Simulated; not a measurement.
# C (Diamond) under biaxial strain, [111] free, part 2 of 3

How do the gap, the valleys and the masses of C (Diamond) change in a film strained to its substrate, grown along [111]? The cell was relaxed beforehand at this level; its volume lies 0.5 % under that of the starting entry.

DFT r2SCAN, scalar-relativistic, plane waves, PAW; PAW set soft_1.

So far, gap (eV): step 4 (band edges, strain +0 %) 4.36; step 6 (strain -0.005) 4.38; step 8 (strain 0.005) 4.33.

### Step 10. Band edges, strain -1 %

The input, input.yaml:

```yaml
crystal:
  lattice:
    - [0.0130434253, 1.7753864623, 1.7753864623]
    - [1.7753864623, 0.0130434253, 1.7753864623]
    - [1.7753864623, 1.7753864623, 0.0130434253]
  atoms:
    - { symbol: C, position: [0.5000683345, 0.5000683345, 0.5000683345] }
    - { symbol: C, position: [0.7499316655, 0.7499316655, 0.7499316655] }
kpoints:
  mp_grid: { grid: [8, 8, 8] }
hamiltonian:
  xc: r2scan
  pseudopotentials: { kind: paw, paw: { folder: soft_1 } }
scf:
  occupations: { method: gaussian, width: 0.01 }
  n_extra_bands: 8
output:
  eigenvalues: true
  eigenstates:
    kpoints:
      - [-0.001698294, 0.362471161, 0.362471161]
      - [-0.001681687, 0.364731653, 0.364731653]
      - [0.000562198, 0.362487768, 0.364731653]
      - [0.000562198, 0.364731653, 0.362487768]
      - [-8.8141e-05, 0.364081314, 0.36566798]
      - [-0.00328496, 0.364057827, 0.362471161]
      - [-8.8141e-05, 0.36566798, 0.364081314]
      - [-0.00328496, 0.362471161, 0.364057827]
      [... 98 more points cut here ...]
checkpoint:
  read: start.run
  write: ck
  compress: false
  write_wavefunctions: false
  write_every: 100000
```

Run with:

```bash
dft run input.yaml --threads 4 --pin off --max-ram 9216MiB --backend cpu --events-out ev --progress --plain --runs-dir out
```

Numbers of over 12 decimals in the logs are rounded to 6 here.

Log:

```text
[...]
Crystal: 2 atoms, lattice volume = 11.069 Å³
Basis set: ecut = 500 eV, 283 PW (Γ), exchange–correlation on 80×80×80 points (64 copies of the dense FFT grid, shifted against one another)
Bands: 12, of which v1, the nominal top of the filled ones, is band 4 counted from 1 (3 counted from 0)
Symmetry: 12 space group operations
[...]
k-points: 65 of 512
[...]
Fermi energy:    15.975660 eV
[...]
--- Band table (eV; the first three rows and the last of 65) ---
  k-point 0: bands = [-9.2538, 13.7466, 13.7791, 13.7791, 19.4877, 19.8269, 19.8269, 28.0961, ... 4 higher]
  k-point 1: bands = [-8.7926, 11.1814, 13.0275, 13.0569, 20.4671, 20.7676, 21.1541, 28.5272, ... 4 higher]
  k-point 2: bands = [-7.4232, 6.6967, 11.8375, 11.8493, 21.9298, 22.2122, 22.4666, 29.5915, ... 4 higher]
  k-point 64: bands = [-3.3248, -0.5379, 10.8375, 10.8375, 22.8618, 22.8618, 23.4896, 30.7361, ... 4 higher]
[key lines of the parts left out:]
SCF converged after 2 iterations
Free energy (F): -503.096823 eV
```

It took 1.1 s on 4 threads of Intel Xeon at 2.70GHz, shared host; peak memory 0.29 GiB.

Principal masses from central differences at 0.008 and 0.03 1/Å; none where several bands meet, where no mass tensor could be fitted or where the gap at the point is too small for a parabola. Band extrema:

```
      band  point       k1      k2      k3  valleys in the zone  degeneracy  E - E_VBM (eV)  direct gap there (eV)  m1 (m_e)  m2 (m_e)  m3 (m_e)  DOS mass of one valley (m_e)  conductivity mass (m_e)  non-parabolicity (1/eV)
conduction    Γ-X  -0.0017  0.3625  0.3625                    6           1           4.389                  10.41     0.259     0.294      1.59                         0.495                     0.38                        -
   valence      Γ        0       0       0                    1           2               0                  5.708         -         -         -                             -                        -                        -
```

The gap is 4.389 eV, +29 meV against the first member of the series.

### Step 11. Cell, strain +1 %

input.yaml, the sections that differ from step 10:

```yaml
crystal:
  lattice:
    - [-0.0129972337, 1.7849486929, 1.7849486929]
    - [1.7849486929, -0.0129972337, 1.7849486929]
    - [1.7849486929, 1.7849486929, -0.0129972337]
  atoms:
    - { symbol: C, position: [0.5, 0.5, 0.5] }
    - { symbol: C, position: [0.75, 0.75, 0.75] }
scf:
  occupations: { method: gaussian, width: 0.02 }
output:
  forces: true
  stress: true
  eigenvalues: true
relax:
  adjacent_minimum: "off"
  f_tol: 0.001
  max_steps: 60
# kpoints, hamiltonian: as in step 10
# checkpoint: removed
```

Log:

```text
[...]
Crystal: 2 atoms, lattice volume = 11.498 Å³
Basis set: ecut = 500 eV, 283 PW (Γ), exchange–correlation on 80×80×80 points (64 copies of the dense FFT grid, shifted against one another)
Bands: 8, of which v1, the nominal top of the filled ones, is band 4 counted from 1 (3 counted from 0)
Symmetry: 12 space group operations
[...]
4.085987       4.085987      -8.167452
  P = ⅓ Tr σ = -8.1675 GPa (-81.675 kbar)
--- Band table (eV; the first three rows and the last of 65) ---
[...]
--- Relaxed structure (4 steps of the walk, 4 accepted, 0 SCFs on fresh bases) ---
  F+E_penalty+E_count = -503.09728348 eV   max|allowed force component| = 1.118e-5 eV/Å
  atoms:
    - { symbol: C, position: [0.499955, 0.499955, 0.499955] }
    - { symbol: C, position: [0.750045, 0.750045, 0.750045] }
[key lines of the parts left out:]
SCF converged after 2 iterations
Free energy (F): -503.097283 eV
Fermi energy:    15.236354 eV
```

Wall time 2.6 s (4 threads); peak memory 0.33 GiB; 6.9 s of CPU time.

With a free strain of -0.10 %, built into this cell, the stress on the free axis is gone.

### Step 12. Band edges, strain +1 %

The input, input.yaml:

```yaml
crystal:
  lattice:
    - [-0.0129972337, 1.7849486929, 1.7849486929]
    - [1.7849486929, -0.0129972337, 1.7849486929]
    - [1.7849486929, 1.7849486929, -0.0129972337]
  atoms:
    - { symbol: C, position: [0.4999552571, 0.4999552571, 0.4999552571] }
    - { symbol: C, position: [0.7500447429, 0.7500447429, 0.7500447429] }
kpoints:
  mp_grid: { grid: [8, 8, 8] }
hamiltonian:
  xc: r2scan
  pseudopotentials: { kind: paw, paw: { folder: soft_1 } }
scf:
  occupations: { method: gaussian, width: 0.01 }
  n_extra_bands: 8
output:
  eigenvalues: true
  eigenstates:
    kpoints:
      - [0.001544692, 0.362893201, 0.362893201]
      - [0.001528143, 0.365165868, 0.365165868]
      - [0.003817359, 0.362876652, 0.365165868]
      - [0.003817359, 0.365165868, 0.362876652]
      - [0.003140008, 0.364488517, 0.366107238]
      - [-7.4028e-05, 0.364511921, 0.362893201]
      - [0.003140008, 0.366107238, 0.364488517]
      - [-7.4028e-05, 0.362893201, 0.364511921]
      [... 98 more points cut here ...]
checkpoint:
  read: start.run
  write: ck
  compress: false
  write_wavefunctions: false
  write_every: 100000
```

Log:

```text
[...]
Crystal: 2 atoms, lattice volume = 11.498 Å³
Basis set: ecut = 500 eV, 283 PW (Γ), exchange–correlation on 80×80×80 points (64 copies of the dense FFT grid, shifted against one another)
Bands: 12, of which v1, the nominal top of the filled ones, is band 4 counted from 1 (3 counted from 0)
Symmetry: 12 space group operations
[...]
k-points: 65 of 512
[...]
Fermi energy:    15.236416 eV
[...]
--- Band table (eV; the first three rows and the last of 65) ---
  k-point 0: bands = [-9.4192, 13.0719, 13.0719, 13.0819, 18.8079, 18.8079, 19.1214, 26.4961, ... 4 higher]
  k-point 1: bands = [-8.9746, 10.4933, 12.3987, 12.4095, 19.7030, 19.9295, 20.2619, 26.9732, ... 4 higher]
  k-point 2: bands = [-7.6563, 6.1102, 11.2699, 11.2728, 21.1138, 21.2724, 21.5610, 28.2135, ... 4 higher]
  k-point 64: bands = [-3.3917, -0.8175, 10.0380, 10.0380, 21.7312, 21.8674, 21.8674, 29.6024, ... 4 higher]
[key lines of the parts left out:]
SCF converged after 2 iterations
Free energy (F): -503.097283 eV
```

Wall time 1.1 s (4 threads); peak memory 0.29 GiB.

Principal masses from central differences at 0.008 and 0.03 1/Å; none where several bands meet, where no mass tensor could be fitted or where the gap at the point is too small for a parabola; none for the valence maximum, since another band lies close below it and the curvature changes within a few kT or between the two step lengths. Band extrema:

```
      band  point      k1      k2      k3  valleys in the zone  degeneracy  E - E_VBM (eV)  direct gap there (eV)  m1 (m_e)  m2 (m_e)  m3 (m_e)  DOS mass of one valley (m_e)  conductivity mass (m_e)  non-parabolicity (1/eV)
conduction    Γ-X  0.0015  0.3629  0.3629                    6           1           4.304                  10.09      0.26     0.293      1.57                         0.493                     0.38                        -
   valence      Γ       0       0       0                    1           1               0                  5.726         -         -         -                             -                        -                        -
```

The gap is 4.304 eV, -56 meV against the first member of the series.

### Step 13. Cell, strain -1.5 %

input.yaml, the sections that differ from step 12:

```yaml
crystal:
  lattice:
    - [0.019579494, 1.7730218086, 1.7730218086]
    - [1.7730218086, 0.019579494, 1.7730218086]
    - [1.7730218086, 1.7730218086, 0.019579494]
  atoms:
    - { symbol: C, position: [0.5, 0.5, 0.5] }
    - { symbol: C, position: [0.75, 0.75, 0.75] }
scf:
  occupations: { method: gaussian, width: 0.02 }
output:
  forces: true
  stress: true
  eigenvalues: true
relax:
  adjacent_minimum: "off"
  f_tol: 0.001
  max_steps: 60
# kpoints, hamiltonian: as in step 12
# checkpoint: removed
```

Log:

```text
[...]
Crystal: 2 atoms, lattice volume = 10.963 Å³
Basis set: ecut = 500 eV, 283 PW (Γ), exchange–correlation on 80×80×80 points (64 copies of the dense FFT grid, shifted against one another)
Bands: 8, of which v1, the nominal top of the filled ones, is band 4 counted from 1 (3 counted from 0)
Symmetry: 12 space group operations
[...]
-6.884755      -6.884755      13.772962
  P = ⅓ Tr σ = 13.7730 GPa (137.730 kbar)
--- Band table (eV; the first three rows and the last of 65) ---
[...]
--- Relaxed structure (4 steps of the walk, 4 accepted, 0 SCFs on fresh bases) ---
  F+E_penalty+E_count = -503.08496731 eV   max|allowed force component| = 1.034e-5 eV/Å
  atoms:
    - { symbol: C, position: [0.500112, 0.500112, 0.500112] }
    - { symbol: C, position: [0.749888, 0.749888, 0.749888] }
[key lines of the parts left out:]
SCF converged after 2 iterations
Free energy (F): -503.084967 eV
Fermi energy:    16.165189 eV
```

Wall time 3.3 s (4 threads); peak memory 0.33 GiB.

With a free strain of +0.15 %, built into this cell, the stress on the free axis is gone.

### Step 14. Band edges, strain -1.5 %

The input, input.yaml:

```yaml
crystal:
  lattice:
    - [0.019579494, 1.7730218086, 1.7730218086]
    - [1.7730218086, 0.019579494, 1.7730218086]
    - [1.7730218086, 1.7730218086, 0.019579494]
  atoms:
    - { symbol: C, position: [0.5001118713, 0.5001118713, 0.5001118713] }
    - { symbol: C, position: [0.7498881287, 0.7498881287, 0.7498881287] }
kpoints:
  mp_grid: { grid: [8, 8, 8] }
hamiltonian:
  xc: r2scan
  pseudopotentials: { kind: paw, paw: { folder: soft_1 } }
scf:
  occupations: { method: gaussian, width: 0.01 }
  n_extra_bands: 8
output:
  eigenvalues: true
  eigenstates:
    kpoints:
      - [-0.002624959, 0.364147644, 0.364147644]
      - [-0.00260003, 0.366405125, 0.366405125]
      - [-0.000367478, 0.364172573, 0.366405125]
      - [-0.000367478, 0.366405125, 0.364172573]
      - [-0.001011051, 0.365761552, 0.367340205]
      - [-0.004203612, 0.365726296, 0.364147644]
      - [-0.001011051, 0.367340205, 0.365761552]
      - [-0.004203612, 0.364147644, 0.365726296]
      [... 98 more points cut here ...]
checkpoint:
  read: start.run
  write: ck
  compress: false
  write_wavefunctions: false
  write_every: 100000
```

Log:

```text
[...]
Crystal: 2 atoms, lattice volume = 10.963 Å³
Basis set: ecut = 500 eV, 283 PW (Γ), exchange–correlation on 80×80×80 points (64 copies of the dense FFT grid, shifted against one another)
Bands: 12, of which v1, the nominal top of the filled ones, is band 4 counted from 1 (3 counted from 0)
Symmetry: 12 space group operations
[...]
k-points: 65 of 512
[...]
Fermi energy:    16.165227 eV
[...]
--- Band table (eV; the first three rows and the last of 65) ---
  k-point 0: bands = [-9.2115, 13.9075, 13.9655, 13.9655, 19.5718, 20.0893, 20.0893, 28.5216, ... 4 higher]
  k-point 1: bands = [-8.7460, 11.3603, 13.1785, 13.2303, 20.5771, 21.0415, 21.4047, 28.9373, ... 4 higher]
  k-point 2: bands = [-7.3636, 6.8490, 11.9778, 12.0014, 22.0566, 22.4935, 22.7379, 29.9467, ... 4 higher]
  k-point 64: bands = [-3.3073, -0.4692, 11.0462, 11.0462, 23.1196, 23.1196, 23.9467, 31.0278, ... 4 higher]
[key lines of the parts left out:]
SCF converged after 2 iterations
Free energy (F): -503.084967 eV
```

Run time: 1.2 s. Hardware: 4 threads; peak memory 0.29 GiB.

Principal masses from central differences at 0.008 and 0.03 1/Å; none where several bands meet, where no mass tensor could be fitted or where the gap at the point is too small for a parabola. Band extrema:

```
      band  point       k1      k2      k3  valleys in the zone  degeneracy  E - E_VBM (eV)  direct gap there (eV)  m1 (m_e)  m2 (m_e)  m3 (m_e)  DOS mass of one valley (m_e)  conductivity mass (m_e)  non-parabolicity (1/eV)
conduction    Γ-X  -0.0026  0.3641  0.3641                    6           1           4.396                  10.46      0.25     0.302      1.53                         0.488                    0.377                        -
   valence      Γ        0       0       0                    1           2               0                  5.606         -         -         -                             -                        -                        -
```

The gap is 4.396 eV, +36 meV against the first member of the series.

### Step 15. Cell, strain +1.5 %

input.yaml, the sections that differ from step 14:

```yaml
crystal:
  lattice:
    - [-0.0194829549, 1.7873636942, 1.7873636942]
    - [1.7873636942, -0.0194829549, 1.7873636942]
    - [1.7873636942, 1.7873636942, -0.0194829549]
  atoms:
    - { symbol: C, position: [0.5, 0.5, 0.5] }
    - { symbol: C, position: [0.75, 0.75, 0.75] }
scf:
  occupations: { method: gaussian, width: 0.02 }
output:
  forces: true
  stress: true
  eigenvalues: true
relax:
  adjacent_minimum: "off"
  f_tol: 0.001
  max_steps: 60
# kpoints, hamiltonian: as in step 14
# checkpoint: removed
```

Log:

```text
[...]
Crystal: 2 atoms, lattice volume = 11.607 Å³
Basis set: ecut = 500 eV, 301 PW (Γ), exchange–correlation on 80×80×80 points (64 copies of the dense FFT grid, shifted against one another)
Bands: 8, of which v1, the nominal top of the filled ones, is band 4 counted from 1 (3 counted from 0)
Symmetry: 12 space group operations
[...]
5.989458       5.989458     -11.968532
  P = ⅓ Tr σ = -11.9685 GPa (-119.685 kbar)
--- Band table (eV; the first three rows and the last of 65) ---
[...]
--- Relaxed structure (4 steps of the walk, 4 accepted, 0 SCFs on fresh bases) ---
  F+E_penalty+E_count = -503.08651090 eV   max|allowed force component| = 1.681e-5 eV/Å
  atoms:
    - { symbol: C, position: [0.499941, 0.499941, 0.499941] }
    - { symbol: C, position: [0.750059, 0.750059, 0.750059] }
[key lines of the parts left out:]
SCF converged after 2 iterations
Free energy (F): -503.086511 eV
Fermi energy:    15.052492 eV
```

It took 2.6 s on 4 threads; peak memory 0.33 GiB.

With a free strain of -0.14 %, built into this cell, the stress on the free axis is gone.

### Step 16. Band edges, strain +1.5 %

The input, input.yaml:

```yaml
crystal:
  lattice:
    - [-0.0194829549, 1.7873636942, 1.7873636942]
    - [1.7873636942, -0.0194829549, 1.7873636942]
    - [1.7873636942, 1.7873636942, -0.0194829549]
  atoms:
    - { symbol: C, position: [0.4999411373, 0.4999411373, 0.4999411373] }
    - { symbol: C, position: [0.7500588627, 0.7500588627, 0.7500588627] }
kpoints:
  mp_grid: { grid: [8, 8, 8] }
hamiltonian:
  xc: r2scan
  pseudopotentials: { kind: paw, paw: { folder: soft_1 } }
scf:
  occupations: { method: gaussian, width: 0.01 }
  n_extra_bands: 8
output:
  eigenvalues: true
  eigenstates:
    kpoints:
      - [0.002228202, 0.36421917, 0.36421917]
      - [0.002203395, 0.366494912, 0.366494912]
      - [0.004503944, 0.364194364, 0.366494912]
      - [0.004503944, 0.366494912, 0.364194364]
      - [0.003819854, 0.365810822, 0.367437555]
      - [0.000601468, 0.365845904, 0.36421917]
      - [0.003819854, 0.367437555, 0.365810822]
      - [0.000601468, 0.36421917, 0.365845904]
      [... 98 more points cut here ...]
checkpoint:
  read: start.run
  write: ck
  compress: false
  write_wavefunctions: false
  write_every: 100000
```

Log:

```text
[...]
Crystal: 2 atoms, lattice volume = 11.607 Å³
Basis set: ecut = 500 eV, 301 PW (Γ), exchange–correlation on 80×80×80 points (64 copies of the dense FFT grid, shifted against one another)
Bands: 12, of which v1, the nominal top of the filled ones, is band 4 counted from 1 (3 counted from 0)
Symmetry: 12 space group operations
[...]
k-points: 65 of 512
[...]
Fermi energy:    15.052555 eV
[...]
--- Band table (eV; the first three rows and the last of 65) ---
  k-point 0: bands = [-9.4597, 12.9041, 12.9041, 12.9114, 18.5606, 18.5606, 19.0202, 26.1232, ... 4 higher]
  k-point 1: bands = [-9.0191, 10.3275, 12.2425, 12.2523, 19.4445, 19.7395, 20.0956, 26.6077, ... 4 higher]
  k-point 2: bands = [-7.7133, 5.9689, 11.1267, 11.1361, 20.8458, 21.0276, 21.4215, 27.8810, ... 4 higher]
  k-point 64: bands = [-3.4077, -0.8886, 9.8464, 9.8464, 21.3088, 21.6277, 21.6277, 29.3274, ... 4 higher]
[key lines of the parts left out:]
SCF converged after 2 iterations
Free energy (F): -503.086511 eV
```

The job ended after 1.1 s (4 threads; peak memory 0.29 GiB; 2.9 s of CPU time).

Principal masses from central differences at 0.008 and 0.03 1/Å; none where several bands meet, where no mass tensor could be fitted or where the gap at the point is too small for a parabola; none for the valence maximum, since another band lies close below it and the curvature changes within a few kT or between the two step lengths. Band extrema:

```
      band  point      k1      k2      k3  valleys in the zone  degeneracy  E - E_VBM (eV)  direct gap there (eV)  m1 (m_e)  m2 (m_e)  m3 (m_e)  DOS mass of one valley (m_e)  conductivity mass (m_e)  non-parabolicity (1/eV)
conduction    Γ-X  0.0022  0.3642  0.3642                    6           1           4.278                  9.986     0.254     0.303      1.58                         0.496                    0.381                        -
   valence      Γ       0       0       0                    1           1               0                  5.649         -         -         -                             -                        -                        -
```

The gap is 4.278 eV, -82 meV against the first member of the series.

### Step 17. Cell, strain -2 %

input.yaml, the sections that differ from step 16:

```yaml
crystal:
  lattice:
    - [0.0261274716, 1.7706690638, 1.7706690638]
    - [1.7706690638, 0.0261274716, 1.7706690638]
    - [1.7706690638, 1.7706690638, 0.0261274716]
  atoms:
    - { symbol: C, position: [0.5, 0.5, 0.5] }
    - { symbol: C, position: [0.75, 0.75, 0.75] }
scf:
  occupations: { method: gaussian, width: 0.02 }
output:
  forces: true
  stress: true
  eigenvalues: true
relax:
  adjacent_minimum: "off"
  f_tol: 0.001
  max_steps: 60
# kpoints, hamiltonian: as in step 16
# checkpoint: removed
```

Log:

```text
[...]
Crystal: 2 atoms, lattice volume = 10.857 Å³
Basis set: ecut = 500 eV, 283 PW (Γ), exchange–correlation on 80×80×80 points (64 copies of the dense FFT grid, shifted against one another)
Bands: 8, of which v1, the nominal top of the filled ones, is band 4 counted from 1 (3 counted from 0)
Symmetry: 12 space group operations
[...]
-9.394607      -9.394607      18.793577
  P = ⅓ Tr σ = 18.7936 GPa (187.936 kbar)
--- Band table (eV; the first three rows and the last of 65) ---
[...]
--- Relaxed structure (4 steps of the walk, 4 accepted, 0 SCFs on fresh bases) ---
  F+E_penalty+E_count = -503.06805901 eV   max|allowed force component| = 4.145e-5 eV/Å
  atoms:
    - { symbol: C, position: [0.500162, 0.500162, 0.500162] }
    - { symbol: C, position: [0.749838, 0.749838, 0.749838] }
[key lines of the parts left out:]
SCF converged after 2 iterations
Free energy (F): -503.068059 eV
Fermi energy:    16.356186 eV
```

It took 2.3 s on 4 threads; peak memory 0.34 GiB; 6.4 s of CPU time.

With a free strain of +0.20 %, built into this cell, the stress on the free axis is gone.

[end of part 2 of 3]

[Launcher and loader lines and one remark on files are left out of these logs.]

[Logs are printed without paths, hosts, clocks, repeated set-up lines and the standing remarks that a program may print on its own settings, such as how far it seeks lower states.]

[Hosts, paths, dates, database ids (printed as entryN), source tags and the programs' standing remarks are cut or masked in the printed files.]
